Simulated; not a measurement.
## NbC (Niobocarbide, Fm-3m): modes against uniaxial strain along [110]

Aim: how do the optical modes of NbC (Niobocarbide, Fm-3m) shift and split under this strain?

Program: an electronic-structure code. Level of theory: DFT LDA, scalar-relativistic, plane waves, PAW; PAW set soft_1. Results are calculated unless marked as measured.

### 1. The starting structure

The structure is cubic, space group Fm-3m (No. 225). The conventional cell has a = 4.469 Å, b = 4.469 Å, c = 4.469 Å, α = 90.00°, β = 90.00°, γ = 90.00°. C has 6 Nb at 2.23 Å nearest. Nearest to Nb lie 6 C at 2.23 Å. Farther neighbours are not listed.

### 2. A rough relaxation first

The start is far from rest, so a relaxation with loose tolerances brings it close first.

The input, input.yaml:

```yaml
crystal:
  lattice:
    - [0.0, 2.23455, 2.23455]
    - [2.23455, 0.0, 2.23455]
    - [2.23455, 2.23455, 0.0]
  atoms:
    - { symbol: C, position: [0.5, 0.5, 0.5] }
    - { symbol: Nb, position: [0.0, 0.0, 0.0] }
kpoints:
  mp_grid: { grid: [8, 8, 8] }
hamiltonian:
  xc: lda
  pseudopotentials: { kind: paw, paw: { folder: soft_1 }, xc_functional: pbe }
scf:
  occupations: { method: gaussian, width: 0.1 }
output:
  forces: true
  stress: true
  eigenvalues: true
relax:
  adjacent_minimum: "off"
  f_tol: 0.05
  max_steps: 80
  cell: { stress_tol: 0.5 }
```

Started as:

```
$ dft run input.yaml --threads 4 --pin off --max-ram 10240MiB --backend cpu --events-out ev --progress --plain --runs-dir out
```

Numbers of over 12 decimals in the logs are rounded to 6 here.

What it wrote:

```text
The last accepted step is kept in <dir> (removed where the run ends without a failure and the disk answers)
Engine: dft, aarch64-unknown-linux-gnu
Pseudopotentials: kind: paw
Pseudopotential: C, paw, valence charge 4, recommended cutoff 420 eV (normal), soft_1/C.paw
Pseudopotential: Nb, paw, valence charge 13, recommended cutoff 420 eV (normal), soft_1/Nb.paw
Functional definition: SPW92
[...]
--- Relaxed structure (3 steps of the walk, 3 accepted, 1 SCFs on fresh bases) ---
  F+E_penalty+E_count = -4686.86165543 eV   max|allowed force component| = 1.617e-29 eV/Å   (the final SCF, on the basis selected at the relaxed cell)
  cell:  # Å, volume = 21.7095 Å³
    - [0, 2.214149, 2.214149]
    - [2.214149, 0, 2.214149]
    - [2.214149, 2.214149, 0.0]
  atoms:
    - { symbol: C, position: [0.500000, 0.500000, 0.500000] }
    - { symbol: Nb, position: [0, 0, 0] }
[key lines of the parts left out:]
SCF converged after 7 iterations
Free energy (F): -4686.861655 eV
Fermi energy:    19.254698 eV
P = ⅓ Tr σ = -0.2707 GPa (-2.707 kbar)
```

Run time: 1.3 s. Hardware: 4 threads of Arm Neoverse V1, shared host; peak memory 0.28 GiB; 4 s of CPU time.

The steps of the relaxation:

| step | energy less that of the first step (eV) | largest force component (eV/Å) | pressure (GPa) | volume (Å³) |
| --- | --- | --- | --- | --- |
| 1 | 0.0000 | 0.0000 | -8.89 | 22.32 |
| 2 | -0.0133 | 0.0000 | 5.28 | 21.37 |
| 3 | -0.0183 | 0.0000 | -0.23 | 21.71 |
| 4* | -0.0177 | 0.0000 | -0.27 | 21.71 |

Relaxation steps marked * repeat the geometry before them on a plane-wave basis chosen anew for their cell, so energy and pressure can jump there.

The run keeps the 48 symmetry operations that it works with, so distortions that break them were not tested.

| conventional cell, symmetrised | before | after | change |
| --- | --- | --- | --- |
| a (Å) | 4.469 | 4.428 | -0.9 % |
| b (Å) | 4.469 | 4.428 | -0.9 % |
| c (Å) | 4.469 | 4.428 | -0.9 % |
| volume (Å³/atom) | 11.16 | 10.85 | -2.7 % |

Final coordinates:

```xyz
2
Lattice="0.0000 2.2141 2.2141 2.2141 0.0000 2.2141 2.2141 2.2141 0.0000" Properties=species:S:1:pos:R:3 pbc="T T T"
C     2.2141    2.2141    2.2141
Nb    0.0000    0.0000    0.0000
```

This step gave:

| Quantity | Value |
| --- | --- |
| pressure | -0.2707 GPa |
| volume per atom | 10.85 Å³ |
| gap on the k-mesh | 0 eV |

In this step the volume went from 11.16 to 10.85 Å³/atom.

### 3. Relaxation

The cell and atoms are relaxed, since residual forces and stress would shift the frequencies.

input.yaml, the sections that differ from step 2:

```yaml
crystal:
  lattice:
    - [0.0, 2.2141489242, 2.2141489242]
    - [2.2141489242, 0.0, 2.2141489242]
    - [2.2141489242, 2.2141489242, 0.0]
  atoms:
    - { symbol: C, position: [0.5, 0.5, 0.5] }
    - { symbol: Nb, position: [0.0, 0.0, 0.0] }
kpoints:
  mp_grid: { grid: [16, 16, 16] }
relax:
  adjacent_minimum: "off"
  f_tol: 0.005
  max_steps: 80
  cell: { stress_tol: 0.05 }
# hamiltonian, scf, output: as in step 2
```

What it wrote:

```text
[...]
Crystal: 2 atoms, lattice volume = 21.710 Å³
Basis set: ecut = 420 eV, 411 PW (Γ)
Bands: 13, of which v1, the nominal top of the filled ones, is band 9 counted from 1 (8 counted from 0)
Symmetry: 48 space group operations
[...]
k-points: 145 of 4096
[...]
k-point 144: bands = [... 5 lower, 14.3861, 14.7012, 14.7012, 20.7188, 20.7188, 22.5283, 24.5471, 24.8879]
--- Relaxed structure (3 steps of the walk, 3 accepted, 1 SCFs on fresh bases) ---
[...]
cell:  # Å, volume = 21.6903 Å³
    - [0, 2.213495, 2.213495]
    - [2.213495, 0, 2.213495]
    - [2.213495, 2.213495, 0]
  atoms:
    - { symbol: C, position: [0.5, 0.5, 0.5] }
    - { symbol: Nb, position: [0, 0, 0] }
[key lines of the parts left out:]
SCF converged after 7 iterations
Free energy (F): -4686.868604 eV
Fermi energy:    19.111645 eV
P = ⅓ Tr σ = -0.0015 GPa (-0.015 kbar)
```

Wall time 3.4 s (4 threads); peak memory 0.34 GiB; 12 s of CPU time.

Little changed from the start: no atom moved by 0.005 Å and no cell edge by 0.1 %.

Numbers from this step:

| Property | Result |
| --- | --- |
| pressure | -0.001528 GPa |

In this step the volume went from 10.85 to 10.85 Å³/atom.

### 4. Tight relaxation

Phonons need small forces and stress, so the relaxation is finished with tight tolerances on 16×16×16 k points.

input.yaml, the sections that differ from step 3:

```yaml
crystal:
  lattice:
    - [0.0, 2.2134951934, 2.2134951934]
    - [2.2134951934, 0.0, 2.2134951934]
    - [2.2134951934, 2.2134951934, 0.0]
  atoms:
    - { symbol: C, position: [0.5, 0.5, 0.5] }
    - { symbol: Nb, position: [0.0, 0.0, 0.0] }
scf:
  occupations: { method: methfessel_paxton, width: 0.2 }
relax:
  adjacent_minimum: "off"
  f_tol: 0.001
  max_steps: 60
  cell: { stress_tol: 0.01 }
# kpoints, hamiltonian, output: as in step 3
```

What it wrote:

```text
[...]
Crystal: 2 atoms, lattice volume = 21.690 Å³
Basis set: ecut = 420 eV, 411 PW (Γ)
Bands: 13, of which v1, the nominal top of the filled ones, is band 9 counted from 1 (8 counted from 0)
Symmetry: 48 space group operations
[...]
k-points: 145 of 4096
[...]
k-point 144: bands = [... 5 lower, 14.3873, 14.7025, 14.7025, 20.7203, 20.7203, 22.5300, 24.5490, 24.8900, ... 4 higher]
--- Relaxed structure (2 steps of the walk, 2 accepted, 1 SCFs on fresh bases) ---
[...]
cell:  # Å, volume = 21.6888 Å³
    - [0.0, 2.213445, 2.213445]
    - [2.213445, 0, 2.213445]
    - [2.213445, 2.213445, 0]
  atoms:
    - { symbol: C, position: [0.5, 0.5, 0.5] }
    - { symbol: Nb, position: [0, 0, 0] }
[key lines of the parts left out:]
SCF converged after 4 iterations
Free energy (F): -4686.866818 eV
Fermi energy:    19.119380 eV
P = ⅓ Tr σ = 0.0073 GPa (0.073 kbar)
```

Wall time 2.9 s (4 threads); peak memory 0.34 GiB; 10 s of CPU time.

Little changed from the start: no atom moved by 0.005 Å and no cell edge by 0.1 %.

Numbers from this step:

```
pressure        : 0.007305 GPa
volume per atom : 10.84 Å³
```

The forces vanish by symmetry and the pressure is 0.007 GPa, within the tolerances set. The cell now holds 10.84 Å³/atom.

### 5. Zone-centre response at rest

The force constants come from the linear response of the density to a displacement.

The modes at rest are the reference of the series.

input.yaml, the sections that differ from step 4:

```yaml
crystal:
  lattice:
    - [0.0, 2.2134451108, 2.2134451108]
    - [2.2134451108, 0.0, 2.2134451108]
    - [2.2134451108, 2.2134451108, 0.0]
  atoms:
    - { symbol: C, position: [0.5, 0.5, 0.5] }
    - { symbol: Nb, position: [0.0, 0.0, 0.0] }
output:
  eigenvalues: true
phonons:
  method: dfpt
# kpoints, hamiltonian, scf: as in step 4
# relax: removed
```

What it wrote:

```text
[...]
Crystal: 2 atoms, lattice volume = 21.689 Å³
Basis set: ecut = 420 eV, 411 PW (Γ), exchange–correlation on 48×48×48 points (8 copies of the dense FFT grid, shifted against one another)
Bands: 13, of which v1, the nominal top of the filled ones, is band 9 counted from 1 (8 counted from 0)
Symmetry: 48 space group operations
k-points: 349 of 4096 (irreducible under 8 space group operations, time reversal used)
[...]
SCF iter   1: F=—  HF=-4689.125387 eV  |F-HF|=—  |Δ(HF+E_count)|=         —  Δρ=1.68e-1  dr2=8.72e0  ethr=3.10e-3  ⟨swp⟩=5.0  Hψ=48773  notcnv=0  defer=4
[...]
SCF iter   9: F=-4686.866818 eV  HF=-4686.866818 eV  |F-HF|=2.73e-12  |Δ(HF+E_count)|=  3.64e-12  S|Δr|=    0.00e0  Δρ=1.32e-7  dr2=5.40e-12  ethr=1.00e-12  ⟨swp⟩=10.5  Hψ=29925  notcnv=0
SCF 1 converged in 9 iterations: F = -4686.866818 eV  dr2 = 5.40e-12
[...]
DFPT response loops at Γ: preconditioner auto → Kerker (q_TF=auto, 2.620 Å⁻¹) (partly filled bands, converged f_vac=0.000); β = 1.00, the filter's whole step (`scf.mixing.beta` (0.50) is not read by the response loops under this deck's `scf.mixing.preconditioner`; to damp them name `kerker` or `kerker_dos`, under which they read `scf.mixing.beta`, and type it under 1.00, their step now; both keys bind the ground state too); Broyden in place of MSR1
SCF converged after 9 iterations
[...]
Free energy (F): -4686.866818 eV
[...]
Internal energy: -4686.866613 eV  (E = F + TS)
E sigma→0 (E₀):  -4686.866767 eV
Entropy (-TS):   -0.000205 eV (-0.103 meV/atom)
Fermi energy:    19.119379 eV
Step filling:    the computed levels leave a gap of 0.0000 eV = 0.0 smearing widths at the electron count; against every level under it full and every level over it empty, smearing changes F+E_penalty+E_count by +0.083 meV and its σ→0 estimate by +0.134 meV
[...]
--- Band table (eV; the first three rows and the last of 349) ---
  k-point 0: bands = [... 5 lower, 17.7537, 17.7537, 17.7537, 18.9015, 18.9015, 18.9015, 19.5144, 19.5144, ... 4 higher]
  k-point 1: bands = [... 5 lower, 17.2885, 17.5909, 17.5909, 18.3031, 18.3031, 19.1765, 20.4791, 20.4791, ... 4 higher]
  k-point 2: bands = [... 5 lower, 16.3973, 16.7940, 16.7940, 18.3729, 18.3729, 19.5700, 21.8054, 21.8054, ... 4 higher]
  k-point 348: bands = [... 5 lower, 14.3873, 14.7025, 14.7025, 20.7203, 20.7203, 22.5300, 24.5490, 24.8900, ... 4 higher]
--- Phonons (Γ-DFPT): 2 representative perturbations + reference, on 349 of 4096 k-points (Σ response iterations 6) ---
  k mesh reduced under 8 symmetry operations, with k and −k counted as one. Each operation leaves every solved perturbation unchanged. A smaller set is not used because it would not reduce the number of displacements times k-points to solve
  ASR residual: 9.302e-5 → 0.000e0 eV/Å²; symmetrization residual: 1.277e-8 eV/Å²
  ASR residual per site (eV/Å²): 2.25e-5 9.30e-5
  Γ frequencies (cm⁻¹): 0.00 0.00 0.00 554.57 554.57 554.57
  non-analytic LO–TO correction: not included (Born effective charges unavailable; polar crystals: no LO–TO splitting at Γ)
```

It took 9 s on 4 threads; peak memory 0.58 GiB; 33 s of CPU time.

This step gave:

```yaml
sum_rule_residual_before_enforcement: 9.30e-5 eV/Å²
point_group: m-3m
highest_optical_mode_at_the_zone_centre_no_lo_to_term: 554.6 cm⁻¹
lowest_optical_zone_centre_mode: 554.6 cm⁻¹
```

Patterns of degenerate modes are one choice out of their space. Modes at Γ, with each element's share of the kinetic energy:

| mode | frequency (cm⁻¹) | symmetry | C % | Nb % |
| --- | --- | --- | --- | --- |
| 1 | 0.0 | acoustic | 11 | 89 |
| 2 | 0.0 | acoustic | 11 | 89 |
| 3 | 0.0 | acoustic | 11 | 89 |
| 4 | 554.6 | T1u | 89 | 11 |
| 5 | 554.6 | T1u | 89 | 11 |
| 6 | 554.6 | T1u | 89 | 11 |

Displacements in mode 4 (554.6 cm⁻¹), the largest set to 1:
```
C1   0.00  0.00  1.00
Nb2  0.00  0.00 -0.13
```

Before it was imposed, the acoustic sum rule was missed by 9.3e-5 eV/Å². Small misses are needed for a sound result but don't prove that mesh and cutoff are converged. The lowest optical mode is real, 555 cm⁻¹.

### 6. Relaxation of a member: uniaxial strain of +4 % along [110]

The cell takes a uniaxial strain of +4 % along [110]. The strained length and the angles are held, while the rest of the cell and the atoms relax.

input.yaml, the sections that differ from step 5:

```yaml
crystal:
  lattice:
    - [0.0564977489, 2.2454851664, 2.2066926538]
    - [2.2454851664, 0.0564977489, 2.2066926538]
    - [2.3019829152, 2.3019829152, -1.0e-10]
  atoms:
    - { symbol: C, position: [0.5, 0.5, 0.5] }
    - { symbol: Nb, position: [0.0, 0.0, 0.0] }
  conventional_axes: [[0, 0, 1], [1, -1, 0], [1, 1, -1]]
output:
  forces: true
  stress: true
  eigenvalues: true
relax:
  adjacent_minimum: "off"
  f_tol: 0.001
  max_steps: 60
  cell: { stress_tol: 0.01, fix: [a, angles] }
# kpoints, hamiltonian, scf: as in step 5
# phonons: removed
```

What it wrote:

```text
[...]
Crystal: 2 atoms, lattice volume = 22.239 Å³
Basis set: ecut = 420 eV, 427 PW (Γ)
Bands: 13, of which v1, the nominal top of the filled ones, is band 9 counted from 1 (8 counted from 0)
Symmetry: 8 space group operations
[...]
k-points: 621 of 4096
[...]
k-point 620: bands = [... 5 lower, 14.4465, 15.0347, 17.0764, 17.6407, 20.7702, 21.9751, 22.0085, 25.5034, ... 4 higher]
--- Relaxed structure (6 steps of the walk, 6 accepted, 2 SCFs on fresh bases) ---
[...]
cell:  # Å, volume = 22.1325 Å³
    - [0.060420, 2.241563, 2.204016]
    - [2.241563, 0.060420, 2.204016]
    - [2.3019829152, 2.3019829152, -1.0215897290646114e-10]
  atoms:
    - { symbol: C, position: [0.500000, 0.500000, 0.500000] }
    - { symbol: Nb, position: [0, 0, 0] }
[key lines of the parts left out:]
SCF converged after 5 iterations
Free energy (F): -4686.815105 eV
Fermi energy:    18.699972 eV
P = ⅓ Tr σ = -6.1919 GPa (-61.919 kbar)
```

Run time: 25 s. Hardware: 4 threads; peak memory 0.52 GiB; 94 s of CPU time.

Relaxation path:

| step | energy less that of the first step (eV) | largest force component (eV/Å) | pressure (GPa) | volume (Å³) |
| --- | --- | --- | --- | --- |
| 1 | 0.0000 | 0.0000 | -7.65 | 22.24 |
| 2 | -0.0005 | 0.0000 | -5.11 | 22.06 |
| 3 | -0.0008 | 0.0000 | -6.21 | 22.13 |
| 4 | -0.0008 | 0.0000 | -6.20 | 22.13 |
| 5 | -0.0008 | 0.0000 | -6.19 | 22.13 |
| 6* | -0.0007 | 0.0000 | -6.20 | 22.13 |
| 7 | -0.0007 | 0.0000 | -6.19 | 22.13 |
| 8* | -0.0007 | 0.0000 | -6.19 | 22.13 |

Relaxation steps marked * repeat the geometry before them on a plane-wave basis chosen anew for their cell, so energy and pressure can jump there.

Forces are held to the 8 operations that the run works with; a distortion that breaks them can't arise in this run.

| conventional cell, symmetrised | before | after | change |
| --- | --- | --- | --- |
| a (Å) | 3.096 | 3.085 | -0.4 % |
| b (Å) | 3.255 | 3.255 | -0.0 % |
| c (Å) | 4.413 | 4.408 | -0.1 % |
| volume (Å³/atom) | 11.12 | 11.07 | -0.5 % |

Final coordinates:

```xyz
2
Lattice="0.0604 2.2416 2.2040 2.2416 0.0604 2.2040 2.3020 2.3020 0.0000" Properties=species:S:1:pos:R:3 pbc="T T T"
C     2.3020    2.3020    2.2040
Nb    0.0000    0.0000    0.0000
```

This step gave:

```yaml
pressure: -6.192 GPa
volume_per_atom: 11.07 Å³
```

The forces vanish by symmetry.

### 7. Zone-centre modes of the member: uniaxial strain of +4 % along [110]

The zone-centre modes follow for uniaxial strain of +4 % along [110].

input.yaml, the sections that differ from step 6:

```yaml
crystal:
  lattice:
    - [0.060420375, 2.2415625403, 2.2040155425]
    - [2.2415625403, 0.060420375, 2.2040155425]
    - [2.3019829152, 2.3019829152, -1.0e-10]
  atoms:
    - { symbol: C, position: [0.5, 0.5, 0.5] }
    - { symbol: Nb, position: [0.0, 0.0, 0.0] }
output:
  eigenvalues: true
phonons:
  method: dfpt
# kpoints, hamiltonian, scf: as in step 6
# relax: removed
```

What it wrote:

```text
zone centre: on kpoints.mp_grid the ground state, and the responses unless they are solved on pairs of k-points, stand on 1098 of the mesh's 4096 k-points, reduced under 4 symmetry operations, with k and −k counted as one. Each operation leaves every solved displacement unchanged or reverses it
[...]
Crystal: 2 atoms, lattice volume = 22.133 Å³
Basis set: ecut = 420 eV, 427 PW (Γ), exchange–correlation on 48×48×48 points (8 copies of the dense FFT grid, shifted against one another)
Bands: 13, of which v1, the nominal top of the filled ones, is band 9 counted from 1 (8 counted from 0)
Symmetry: 8 space group operations
k-points: 1098 of 4096 (irreducible under 4 space group operations)
[...]
SCF iter   1: F=—  HF=-4689.060727 eV  |F-HF|=—  |Δ(HF+E_count)|=         —  Δρ=1.65e-1  dr2=8.75e0  ethr=3.10e-3  ⟨swp⟩=5.0  Hψ=153667  notcnv=0  defer=10
[...]
SCF iter   9: F=-4686.815106 eV  HF=-4686.815106 eV  |F-HF|=7.28e-12  |Δ(HF+E_count)|=  1.46e-11  S|Δr|=    0.00e0  Δρ=2.15e-7  dr2=9.04e-12  ethr=1.00e-12  ⟨swp⟩=10.8  Hψ=94719  notcnv=0
SCF 1 converged in 9 iterations: F = -4686.815106 eV  dr2 = 9.04e-12
[...]
SCF converged after 9 iterations
[...]
Free energy (F): -4686.815106 eV
[...]
Internal energy: -4686.813912 eV  (E = F + TS)
E sigma→0 (E₀):  -4686.814807 eV
Entropy (-TS):   -0.001194 eV (-0.597 meV/atom)
Fermi energy:    18.699971 eV
[...]
--- Band table (eV; the first three rows and the last of 1098) ---
  k-point 0: bands = [... 5 lower, 16.9625, 17.4123, 17.6670, 18.2820, 18.5430, 18.6656, 19.0057, 19.1878, ... 4 higher]
  k-point 1: bands = [... 5 lower, 16.6329, 17.0879, 17.4434, 17.9804, 18.1049, 18.6495, 19.9821, 20.0644, ... 4 higher]
  k-point 2: bands = [... 5 lower, 15.8205, 16.3395, 16.6384, 17.9656, 18.2377, 19.0771, 21.2192, 21.3408, ... 4 higher]
  k-point 1097: bands = [... 5 lower, 14.4465, 15.0347, 17.0764, 17.6407, 20.7702, 21.9751, 22.0085, 25.5034, ... 4 higher]
[...]
ASR residual: 1.840e-4 → 0.000e0 eV/Å²; symmetrization residual: 6.136e-7 eV/Å²
  ASR residual per site (eV/Å²): 4.24e-5 1.84e-4
  Γ frequencies (cm⁻¹): 0.00 0.00 0.00 504.41 516.90 564.46
[...]
```

Wall time 39 s (4 threads); peak memory 1.2 GiB; 2.5 min of CPU time.

Numbers from this step:

| Property | Result |
| --- | --- |
| sum-rule residual before enforcement | 1.84e-4 eV/Å² |
| point group | mmm |
| highest optical mode at the zone centre (no LO-TO term) | 564.5 cm⁻¹ |
| lowest optical zone-centre mode | 504.4 cm⁻¹ |

Patterns of degenerate modes are one choice out of their space. The modes at Γ (shares of kinetic energy by element, %):

| mode | frequency (cm⁻¹) | symmetry | C % | Nb % |
| --- | --- | --- | --- | --- |
| 1 | 0.0 | acoustic | 11 | 89 |
| 2 | 0.0 | acoustic | 11 | 89 |
| 3 | 0.0 | acoustic | 11 | 89 |
| 4 | 504.4 | B2u | 89 | 11 |
| 5 | 516.9 | B3u | 89 | 11 |
| 6 | 564.5 | B1u | 89 | 11 |

Displacements in mode 4 (504.4 cm⁻¹), the largest set to 1:
```
C1   1.00  1.00  0.00
Nb2 -0.13 -0.13  0.00
```

Displacements in mode 5 (516.9 cm⁻¹), the largest set to 1:
```
C1  -1.00  1.00  0.00
Nb2  0.13 -0.13  0.00
```

The lowest optical mode is real, 504 cm⁻¹, and the highest lies at 564.5 cm⁻¹.

(Continued in part 2 of 2.)

[Logs are printed without paths, hosts, clocks, repeated set-up lines and the standing remarks that a program may print on its own settings, such as how far it seeks lower states.]

[Hosts, paths, dates, database ids (printed as entryN), source tags and the programs' standing remarks are cut or masked in the printed files.]
